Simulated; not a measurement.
# MgF2 (P4_2/mnm): Mg_i (4-fold void), q = −1, part 3 of 3

Aim: the structure, spin and electronic states of Mg_i (4-fold void) in MgF2 (P4_2/mnm) with charge −1. The model is a cell of 72 host atoms with 1 Mg put in.

Plane-wave PAW DFT, PBEsol and r2SCAN; relaxation and single points of a defect supercell at fixed charge in a uniform background.

So far. Step 3 (Levels and charges at this geometry): Under PBEsol at the first k-point of a 2×2×2 shifted mesh, the highest filled state is spin up, spread over 66 of 73 atoms, and the lowest empty one, 0.08 eV above it, is spin down, spread over 67 of 73 atoms. Step 4 (Single point on the relaxed structure, r2SCAN): Under r2SCAN at one point at (¼, ¼, ¼), the highest filled state is spin up, spread over 67 of 73 atoms, and the lowest empty one, 0.07 eV above it, is spin down, spread over 67 of 73 atoms.

## (5) A variation

Level of this step: plane-wave PAW DFT, PBEsol; relaxation of a defect supercell at fixed charge, one choice changed; PAW set soft_1.

The first relaxation is repeated from another random start, with a change in its input.

Contents of qm1_M1.try0/input.yaml:

```yaml
crystal:
  lattice:
    - [4.63936861, 0.0, 0.0]
    - [0.0, 4.63936861, 0.0]
    - [0.0, 0.0, 3.06364118]
  atoms:
    - { symbol: Mg, position: [0.5, 0.5, 0.5] }
    - { symbol: Mg, position: [0.0, 0.0, 0.0] }
    - { symbol: F, position: [0.69653738, 0.69653738, 0.0] }
    - { symbol: F, position: [0.80346262, 0.19653738, 0.5] }
    - { symbol: F, position: [0.30346262, 0.30346262, 0.0] }
    - { symbol: F, position: [0.19653738, 0.80346262, 0.5] }
  supercell: [2, 2, 3]
  defects: [{ interstitial: { symbol: Mg, position: [0.0, 0.25, 0.25] } }]
total_charge: -1
basis:
  ecutwfc: 420
  xc_grid: 2
hamiltonian:
  xc: pbesol
  pseudopotentials: { kind: paw, paw: { folder: soft_1 }, xc_functional: pbe }
kpoints:
  mp_grid: { grid: [1, 1, 1], shift: [0.25, 0.25, 0.25] }
magnetization:
  spin_polarized: true
  initial_magnetization: 1
scf:
  occupations: { method: fermi_dirac, width: 0.01 }
  max_iter: 60
output:
  forces: true
  charged_corrections:
    epsilon: [2.03, 2.03, 2.06]
    static_epsilon: [5.73, 5.73, 4.84]
    defect_position: [0.0, 0.25, 0.25]
relax:
  f_tol: 0.02
  max_steps: 40
  random_displacement: { amplitude: 0.05, seed: 7887 }
```

Started as:

```sh
$ dft run input.yaml --threads 8 --pin off --max-ram 15073MiB --backend cpu --events-out ev --progress --plain --runs-dir out
```

Numbers of over 12 decimals in the logs are rounded to 6 here.

The log of the run:

```text
[...]
Crystal: 73 atoms, lattice volume = 791.292 Å³
Basis set: ecut = 420 eV, 15483 PW (Γ), exchange–correlation on 128×128×128 points (8 copies of the dense FFT grid, shifted against one another)
Bands: 367, of which v1, the nominal top of the filled ones, is band 294 counted from 1 (293 counted from 0)
Symmetry: 1 space group operations
k-points: 1
[...]
Starting moments: Σ|m| = 1 μB on 73 of 73 sites
[...]
SCF iter   1: F=—  HF=-86354.777013 eV  |F-HF|=—  |Δ(HF+E_count)|=         —  Δρ=6.17e-2 (↑6.10e-2 ↓6.17e-2)  dr2=9.33e1  dr2_m=7.88e-2  M=1.000 μB ∫|m|=1.018 μB  β_m=1.00  ethr=3.10e-3  ⟨swp⟩=6.0  Hψ=2888  notcnv=0  defer=58
[...]
SCF iter   8: F=—  HF=-86323.734844 eV  |F-HF|=—  |Δ(HF+E_count)|=   4.30e-3  Δρ=4.40e-4 (↑4.34e-4 ↓4.40e-4)  dr2=2.07e-3  dr2_m=8.26e-4  M=0.991 μB ∫|m|=1.015 μB  β_m=0.30  ethr=9.44e-7  ⟨swp⟩=2.0  Hψ=1334  notcnv=0  defer=134
[...]
spin-set hold released at iteration 8 (site moments contracting): the magnetisation degrees of freedom join the quasi-Newton model from the next iteration; the mixer history was flushed
SCF iter   9: F=—  HF=-86323.736274 eV  |F-HF|=—  |Δ(HF+E_count)|=   1.43e-3  Δρ=3.35e-4 (↑3.35e-4 ↓3.30e-4)  dr2=1.25e-3  dr2_m=4.75e-4  M=0.991 μB ∫|m|=1.016 μB  β_m=0.65  ethr=3.52e-7  ⟨swp⟩=2.0  Hψ=1197  notcnv=0  defer=134
[...]
SCF iter  13: F=-86323.739006 eV  HF=-86323.739006 eV  |F-HF|=2.76e-8  |Δ(HF+E_count)|=   5.67e-7  Δρ=2.48e-6 (↑1.93e-6 ↓2.48e-6)  dr2=7.62e-8  dr2_m=1.95e-8  M=0.991 μB ∫|m|=1.020 μB  ethr=6.44e-10  ⟨swp⟩=3.0  Hψ=1716  notcnv=0
SCF 1 converged in 13 iterations: F = -86323.739006 eV  dr2 = 7.62e-8
[...]
relax step   1: F+E_penalty+E_count = -86323.73900611 eV  Δ(F+E_penalty+E_count) = +0.000e0 eV  max|allowed force component| = 3.348e0 eV/Å  Δτ_max = 0.0000 Å  (13 SCF iters, dr2 threshold 1.00e-5 eV, accepted)
[... from here on, the SCF cycles and remarks between the steps are left out, and one step in 5 is shown ...]
relax step   2: F+E_penalty+E_count = -86325.31502372 eV  Δ(F+E_penalty+E_count) = -1.576e0 eV  max|allowed force component| = 2.205e0 eV/Å  Δτ_max = 0.0940 Å  (5 SCF iters, dr2 threshold 1.00e-4 eV, accepted)
relax step   5: F+E_penalty+E_count = -86327.09851813 eV  Δ(F+E_penalty+E_count) = -8.378e-2 eV  max|allowed force component| = 1.721e-1 eV/Å  Δτ_max = 0.2000 Å  (9 SCF iters, dr2 threshold 1.76e-6 eV, accepted)
relax step  10: F+E_penalty+E_count = -86327.48824308 eV  Δ(F+E_penalty+E_count) = -1.458e-1 eV  max|allowed force component| = 1.685e-1 eV/Å  Δτ_max = 0.2000 Å  (6 SCF iters, dr2 threshold 7.83e-5 eV, accepted)
relax step  15: F+E_penalty+E_count = -86327.66373901 eV  Δ(F+E_penalty+E_count) = +2.464e-2 eV  max|allowed force component| = 3.926e-1 eV/Å  Δτ_max = 0.2000 Å  (6 SCF iters, dr2 threshold 1.08e-5 eV, rejected (line search))
relax step  20: F+E_penalty+E_count = -86327.77693539 eV  Δ(F+E_penalty+E_count) = -2.971e-2 eV  max|allowed force component| = 6.963e-2 eV/Å  Δτ_max = 0.1000 Å  (8 SCF iters, accepted)
relax step  25: F+E_penalty+E_count = -86327.78580955 eV  Δ(F+E_penalty+E_count) = -9.187e-4 eV  max|allowed force component| = 1.676e-2 eV/Å  Δτ_max = 0.0120 Å  (5 SCF iters, dr2 threshold 2.11e-6 eV, accepted)
relax step  26: F+E_penalty+E_count = -86327.78580959 eV  Δ(F+E_penalty+E_count) = -3.676e-8 eV  max|allowed force component| = 1.674e-2 eV/Å  Δτ_max = 0.0000 Å  (3 SCF iters, accepted)
NSCF: frozen V_eff on 1 k-points
[...]
SCF converged after 3 iterations
Magnetization: 0.9622 μB (293.9811 up, 293.0189 down)
Absolute magnetization: 0.9878 μB (∫|ρ↑−ρ↓|, with the PAW one-centre terms)
[...]
Per-site moments (μB) at R_I (Å): [(0.0027913, 0.827867), (0.00367473, 0.813146), (0.00192515, 0.812182), [... 70 left out ...]
Free energy (F): -86327.785810 eV
[...]
Internal energy: -86327.783934 eV  (E = F + TS)
E sigma→0 (E₀):  -86327.784872 eV
Entropy (-TS):   -0.001876 eV (-0.026 meV/atom)
Fermi energy:    10.054045 eV
[...]
--- Forces (eV/Å), atoms counted from 1 ---
  atom   1  Mg    -0.00101151    -0.00063267     0.00087701
  atom   2  Mg     0.00128390    -0.00324522    -0.00243646
  [... 3 atoms left out ...]
  atom   6  F     -0.00530217     0.00200366    -0.00160905
  [... 1 atom left out ...]
  atom   8  Mg    -0.01673885    -0.01242850     0.00014604
  [... 2 atoms left out ...]
  atom  11  F      0.01283167     0.01024978    -0.00016878
  atom  12  F      0.00134841    -0.00435500    -0.00523869
  [... 13 atoms left out ...]
  atom  26  Mg    -0.00321950    -0.00073352     0.00252503
  [... 10 atoms left out ...]
  atom  37  Mg    -0.00207294     0.00373944     0.00226253
  [... 2 atoms left out ...]
  atom  40  F     -0.00103957    -0.00040681    -0.00354611
  [... 4 atoms left out ...]
  atom  45  F     -0.00494597    -0.00233192    -0.00234007
  [... 27 atoms left out ...]
  atom  73  Mg    -0.00012130     0.01435310     0.00257515
  max |Σ_I F_I| component: 3.83e-5 eV/Å
[...]
--- Band table (eV) ---
[...]
--- The result so far, ahead of a search for a lower minimum behind the relaxation; the run's own can be another ---
--- Relaxed structure (26 steps of the walk, 24 accepted, 0 SCFs on fresh bases) ---
  F+E_penalty+E_count = -86327.78580959 eV   max|allowed force component| = 1.674e-2 eV/Å
  atoms:
    - { symbol: Mg, position: [0.251527, 0.267767, 0.167893] }
    - { symbol: Mg, position: [-0.000920, 0.004379, -0.001375] }
    [... 3 atoms left out ...]
    - { symbol: F, position: [0.117657, 0.439873, 0.150276] }
    [... 1 atom left out ...]
    - { symbol: Mg, position: [0.030275, -0.149868, 0.334924] }
[...]
- { symbol: F, position: [0.142656, 0.016332, 0.348682] }
    - { symbol: F, position: [0.114442, 0.434793, 0.512757] }
[...]
- { symbol: Mg, position: [0.011898, 0.492829, 0.331465] }
[...]
- { symbol: Mg, position: [0.740717, 0.251144, 0.160625] }
    [... 2 atoms left out ...]
    - { symbol: F, position: [0.895734, 0.103073, 0.163128] }
    [... 4 atoms left out ...]
    - { symbol: F, position: [0.849983, 0.341940, 0.332523] }
    [... 27 atoms left out ...]
    - { symbol: Mg, position: [0.012369, 0.171540, 0.330880] }
    [... 73 atoms left out ...]
```

The job ended after 6.6 min (8 threads of Arm Neoverse V1, shared host; peak memory 3.1 GiB; 51 min of CPU time).

The change under test: free moment. Keys that steer the run, such as step limits, occupations and the start, can differ too, as the input shows.

Step by step (22 of 26):

```
step  energy less that of the first step (eV)  largest force component (eV/Å)
   1                                   0.0000                          3.3477
   2                                  -1.5760                          2.2052
   3                                  -3.0612                          0.4924
   5                                  -3.3595                          0.1721
   6                                  -3.4030                          0.1689
   7                                  -3.4412                          0.2447
   8                                  -3.5175                          0.2276
   9                                  -3.6035                          0.3010
  11                                  -3.7898                          0.1942
  12                                  -3.8679                          0.1564
  13                                  -3.8917                          0.1328
  14                                  -3.9494                          0.1221
  15                                  -3.9247                          0.3926
  16                                  -3.9790                          0.0977
  18                                  -4.0082                          0.2209
  19                                  -3.9114                          0.6444
  20                                  -4.0379                          0.0696
  21                                  -4.0428                          0.0798
  22                                  -4.0453                          0.0340
  24                                  -4.0459                          0.0459
  25                                  -4.0468                          0.0168
  26                                  -4.0468                          0.0167
```

Relaxation steps 15, 19 were tried and not accepted.

The atoms that moved most (Å, from the sites as typed, ahead of the random displacement, the mean shift of all atoms taken out):

```
atom      dx      dy      dz  length
 Mg8   0.276  -1.389   0.011   1.416
 F11  -0.089  -1.255   0.137   1.265
Mg73   0.110  -0.726   0.740   1.043
 F30  -0.166  -0.453   0.352   0.598
 F24  -0.088  -0.321  -0.299   0.447
  F6   0.175   0.355  -0.154   0.425
 F12   0.145   0.308   0.114   0.359
  F9   0.200   0.031  -0.022   0.203
```

With the change (free moment) the relaxation ends 0.000 eV below the first, level with it.

From the caveats of place-levels on the PBEsol run of this state at a 2×2×2 shifted mesh, each cut to its opening words:

- charge −1 (1 μB): it parts from the run at its places by a charge that spreads by about 3.2 Å along one vector (1.6 Å or more is wide), by its potential at epsilon [2.03, 2.03, [...]
- charge −1 (1 μB): a band-filling correction moves a carrier to the host's band edge, which changes its energy by -0.946 eV
- charge −1 (1 μB): its alignment with the host at atomic sites is doubtful: the mean over the far sites moves by -0.0913 eV from their farther parts to their nearer, more than [...]
- charge −1 (1 μB): its displacements don't fall off away from the defect: farther atoms stand 0.075 Å off the host's places

The relaxation ends 55 meV an atom lower than the displaced start, with a largest force component of 0.017 eV/Å.

## (6) Summary of results

| Property | Result |
| --- | --- |
| charge | −1 |
| total moment | 1.00 μB, locked in the input |
| energy gained in the first finished relaxation of this state as set up | 3.89 eV, from the start as set up |
| largest displacement from the places given at the start (PBEsol) | 1.42 Å |
| neighbours of Mg73 (PBEsol) | F 1.89, F 1.99, F 2.00, F 2.18, Mg 2.82, Mg 2.83 Å |
| highest filled state at the first k-point (PBEsol, 2×2×2 shifted mesh) | spin up, spread over 66 of 73 atoms |
| lowest empty state at the first k-point (PBEsol, 2×2×2 shifted mesh) | 0.08 eV above it, spin down, spread over 67 of 73 atoms |
| highest filled state at the first k-point (r2SCAN, one point at (¼, ¼, ¼)) | spin up, spread over 67 of 73 atoms |
| lowest empty state at the first k-point (r2SCAN, one point at (¼, ¼, ¼)) | 0.07 eV above it, spin down, spread over 67 of 73 atoms |

At charge −1 the cell relaxes by 3.89 eV from its start (a figure that depends in part on that start) in its first finished relaxation; after the last one (PBEsol) atoms stand up to 1.42 Å from the places given at the start; at the first k-point (PBEsol, 2×2×2 shifted mesh) the highest filled state is spread over 66 of 73 atoms and the lowest empty one lies 0.08 eV above it. place-levels (PBEsol) holds charge −1 at 1 μB, and puts (0/−1) at 6.94 eV (with band filling) above the valence top, with a gap of 6.89 eV. The energy fell by 3.894 eV from the randomly displaced start; against the sites as typed, Mg8 ends farthest off, by 1.42 Å, once the mean shift is taken out. Mg73 ends 1.05 Å from where it was put, so the defect's name tells the start alone. Against a neutral run at the same places, place-levels reads the difference in charge as wide (3.24 Å where it is widest against the cell, wide from 1.59 Å); the carrier so read can be that of either run. Under PBEsol at a 2×2×2 shifted mesh, the place-levels run that reads this state adds a band-filling term of -0.95 eV, which it does where it finds carriers beyond a band edge of the host. Under PBEsol the spin or a carrier reads as spread out; as far as it is, those hyperfine couplings shrink as the cell grows and aren't those of a centre alone. Under r2SCAN at one point at (¼, ¼, ¼), the place-levels run that reads this state adds a band-filling term of -0.94 eV, which it does where it finds carriers beyond a band edge of the host. Under r2SCAN the spin or a carrier reads as spread out; as far as it is, those hyperfine couplings shrink as the cell grows and aren't those of a centre alone. Limits (PBEsol results): PBEsol makes the gap too small and tends to spread out bound carriers.

[Logs are printed without paths, hosts, clocks, repeated set-up lines and the standing remarks that a program may print on its own settings, such as how far it seeks lower states.]

[Hosts, paths, dates, database ids (printed as entryN), source tags and the programs' standing remarks are cut or masked in the printed files.]

[A defect's name tells the site on which it was built; relaxed atoms can leave that site.]

[For some hosts the program warned that the k-mesh of the response run may be too coarse for force constants and the static dielectric constant; such warnings are not shown here.]
